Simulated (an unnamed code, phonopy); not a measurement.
Entries from a set of simulations; values are calculated unless marked as measured.

## MgO (Periclase, Fm-3m): a volume series of phonon spectra

It takes space group Fm-3m (No. 225, cubic). Conventional cell: a = 4.161 Å, b = 4.161 Å, c = 4.161 Å, α = 90.00°, β = 90.00°, γ = 90.00°. Nearest to Mg lie 6 O at 2.08 Å. O has 6 Mg at 2.08 Å nearest. Farther neighbours and most contacts between anions are not listed.

```xyz
2
Lattice="0.0000 2.0803 2.0803 2.0803 0.0000 2.0803 2.0803 2.0803 0.0000" Properties=species:S:1:pos:R:3 pbc="T T T"
Mg    0.0000    0.0000    0.0000
O     2.0803    2.0803    2.0803
```

```
method                                 : DFT LDA, scalar-relativistic, plane waves, PAW; PAW set soft_1
program                                : the unnamed code and phonopy 4.10.0
settings of one run                    : cutoff 420 eV, 12×12×12 k-mesh, fixed occupations, search for lower states off, 4×4×4 q-mesh, PAW set soft 1
cost                                   : 14 runs, 3.4 min in all on 8 threads of Arm Neoverse V2, shared host (the runs of this entry)
notes                                  : The database entry behind the starting cell differs from later determinations by our own check (about 0.1 % long).
volume expansion coefficient at 300 K  : 32.57 1e-6/K
isothermal bulk modulus at 300 K       : 162.9 GPa
C_P at 300 K                           : 18.85 J/mol-atom/K
Grüneisen parameter at 300 K           : 1.575
mean mode Grüneisen parameter at 300 K : 1.54
```

Near room temperature MgO (Periclase) expands by 32.6 × 10⁻⁶/K in volume by LDA, with C_P = 18.9 J/(mol K) per mole of atoms and B_T = 163 GPa. The table stops at 825 K because beyond it the fitted volume comes within 1 % of the largest computed cell, where the fit loses its support.

[Logs are printed without paths, hosts, clocks, repeated set-up lines and the standing remarks that a program may print on its own settings, such as how far it seeks lower states.]

[Hosts, paths, dates, database ids (printed as entryN), source tags and the programs' standing remarks are cut or masked in the printed files.]

[A step with changed settings may run another functional than the one named; its input shows which.]
